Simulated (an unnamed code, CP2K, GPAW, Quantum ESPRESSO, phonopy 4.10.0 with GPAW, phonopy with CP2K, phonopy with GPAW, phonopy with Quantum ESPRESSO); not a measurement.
## P: heat capacity C_V against temperature, fitted and tested on a withheld row

System: P, 2 P in the cell, space group R-3m. Cell as run: a = 3.531, b = 3.531, c = 3.531 Å, angles 58.1, 58.1, 58.1°, 2 atoms.

Method: DFT LDA, scalar-relativistic, plane waves, GPAW PAW setups (phonopy 4.10.0 with GPAW 26.7.0). Settings shared by all rows: cutoff 500 eV, smearing width 0.1 eV, 7×7×7 k-mesh, own relaxed cell on, 2×2×2 supercell, displacement 0.02 Å, n displaced cells 2. These are harmonic frequencies at zero temperature: anharmonic shifts and linewidths and thermal expansion are left out. The q mesh stands for a supercell only 7.1 Å across, so branches between the solved wavevectors are rough. The structure comes from a database and need not be the phase that is stable at ambient conditions.

Harmonic thermodynamic functions per atom, summed by phonopy over a mesh off the zone centre; melting is ignored.

Computed values, one withheld:

```
temperature (K)  heat capacity C_V (J/mol-atom/K)
              0                              0.00
             50                              2.00
            100                              9.49
            200                             18.65
            300                             21.80
            400                             23.09
            500                             23.74
            600                             24.09
            700                                 ?
            800                             24.46
            900                             24.56
           1000                             24.63
```

**Question.** Choose a law, fit it, and give the withheld heat capacity C_V (temperature = 700 K).

**Law.** At high temperature the harmonic heat capacity approaches 3R as C_V = 3R (1 − Θ²/20T² + b/T⁴), a parabola in 1/T², with Θ the second-moment Debye temperature. Only rows above 0.85 × 3R are used. In symbols, C_V = c0 + c1 w + c2 w², w = 10⁴/T², with heat capacity C_V in J/mol-atom/K.

**Fit.** Least squares on 7 rows gives c0 = 24.9407, c1 = -31.2288 and c2 = 26.6318.

```
temperature (K)         w  computed     fit  computed − fit
            300   0.11111     21.80  21.800           0.000
            400    0.0625     23.09  23.093          -0.003
            500      0.04     23.74  23.734           0.006
            600  0.027778     24.09  24.094          -0.004
            800  0.015625     24.46  24.459           0.001
            900  0.012346     24.56  24.559           0.001
           1000      0.01     24.63  24.631          -0.001
```

The intercept, 24.94, stands against 3R = 24.94 J/(mol K). From the linear term, Θ = √(−20 × 10⁴ c1 / c0) = 500 K.

**Prediction.** At temperature = 700 K, w = 0.020408, so the law predicts 24.314 J/mol-atom/K. The computed value is 24.32 J/mol-atom/K, within one unit of its last digit of the prediction. The row lies between fitted rows, so this is an interpolation. The miss is of the size of the rounding of the printed values.

Measured cost: 14 min on 4 MPI ranks of Arm Neoverse V1, shared host (GPAW, forces on displaced supercells, LDA, P, 2 atoms in the unit cell, k-mesh 7×7×7, supercell 2×2×2).

[Host names and launcher messages were left out of these logs when they were recorded.]

[Logs are printed without paths, hosts, clocks, repeated set-up lines and the standing remarks that a program may print on its own settings, such as how far it seeks lower states.]

[Hosts, paths, dates, database ids (printed as entryN), source tags and the programs' standing remarks are cut or masked in the printed files.]

[This study's Quantum ESPRESSO runs used version 7.5.]
